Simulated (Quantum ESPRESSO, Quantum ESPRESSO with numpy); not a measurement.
# SrZrO3: Seebeck coefficient, 900 K against p-type doping, fitted and tested on a withheld row

System: SrZrO3, 2 Sr, 2 Zr and 6 O in the cell, space group P4/mbm. Cell as run: a = 5.740, b = 5.740, c = 4.169 Å, angles 90.0, 90.0, 90.0°, 10 atoms. From the study “Band extrema and thermoelectric coefficients of SrZrO3”.

Method: DFT PBEsol, scalar-relativistic, plane waves, GBRV ultrasoft pseudopotentials (Quantum ESPRESSO 7.5). Settings shared by all rows: cutoff 45 Ry. Semilocal functionals usually give gaps that are too small, and light masses that are too light along with them. Spin–orbit coupling is left out, which can shift and split bands of the heavier elements.

Mean of the diagonal.

The table, with one value held back:

```csv
p-type doping (cm⁻³),"Seebeck coefficient, 900 K (μV/K)"
1.000e17,1054.1
1.000e18,855.7
3.000e18,?
1.000e19,657.4
3.000e19,563.0
1.000e20,460.1
3.000e20,367.8
1.000e21,271.1
```

Fit the rows given and predict the Seebeck coefficient, 900 K at p-type doping = 3.000e18 cm⁻³.

**Law.** For a non-degenerate semiconductor the Seebeck coefficient moves by (k/e) ln 10 = 198 μV/K for each decade of carriers, a straight line in log10 n. Only rows with |S| over 200 μV/K (a picked bound, near the onset of degeneracy) and past any maximum of |S| are used. In symbols, S = c0 + c1 log10 n, with Seebeck coefficient, 900 K in μV/K.

**Fit.** Least squares on 7 rows: the means are 19.2791 for log10 n and 604.171 for the value; the sums about the means are Sxx = 11.8636 and Sxy = -2330.36. So c1 = Sxy/Sxx = -196.429 and c0 = 604.171 − c1 × 19.2791 = 4391.16.

```csv
p-type doping (cm⁻³),log10 n,computed,fit,computed − fit
1.000e17,17,1054.1,1051.87,2.23
1.000e18,18,855.7,855.44,0.26
1.000e19,19,657.4,659.01,-1.61
3.000e19,19.477,563.0,565.31,-2.31
1.000e20,20,460.1,462.58,-2.48
3.000e20,20.477,367.8,368.88,-1.08
1.000e21,21,271.1,266.15,4.95
```

The slope is -196 μV/K a decade, 99 % of the non-degenerate 198.

**Prediction.** At p-type doping = 3.000e18 cm⁻³, log10 n = 18.477, so the law predicts 761.74 μV/K. The computed value is 761.0 μV/K, 0.74 below the prediction (0.1 % of it). The row lies between fitted rows, so this is an interpolation. The miss is smaller than the rms residual of the fit, 2.53.

Wall times in the study that this comes from, which may hold more runs than are used here (Quantum ESPRESSO's pw.x, PBEsol, SrZrO3, 10 atoms, cutoff 45 Ry), all on 4 MPI ranks of Arm Neoverse V1, shared host:

| run | k-mesh | dense mesh | runs | wall time |
| --- | --- | --- | --- | --- |
| SCF | 4×4×4 | – | 1 | 35 s |
| cell relaxation | 4×4×6 | – | 1 | 6.9 min |
| SCF | 4×4×6 | – | 1 | 60 s |
| states at fixed density | 8×8×10 | 8×8×10 | 1 | 93 s |
| bands at fixed density | – | – | 2 | 74 s to 2.4 min each |

Each time is that of one step. Some steps read the files of earlier runs, which need not all be listed here.

[Launcher and loader lines and one remark on files are left out of these logs.]

[Logs are printed without paths, hosts, clocks, repeated set-up lines and the standing remarks that a program may print on its own settings, such as how far it seeks lower states.]

[Hosts, paths, dates, database ids (printed as entryN), source tags and the programs' standing remarks are cut or masked in the printed files.]
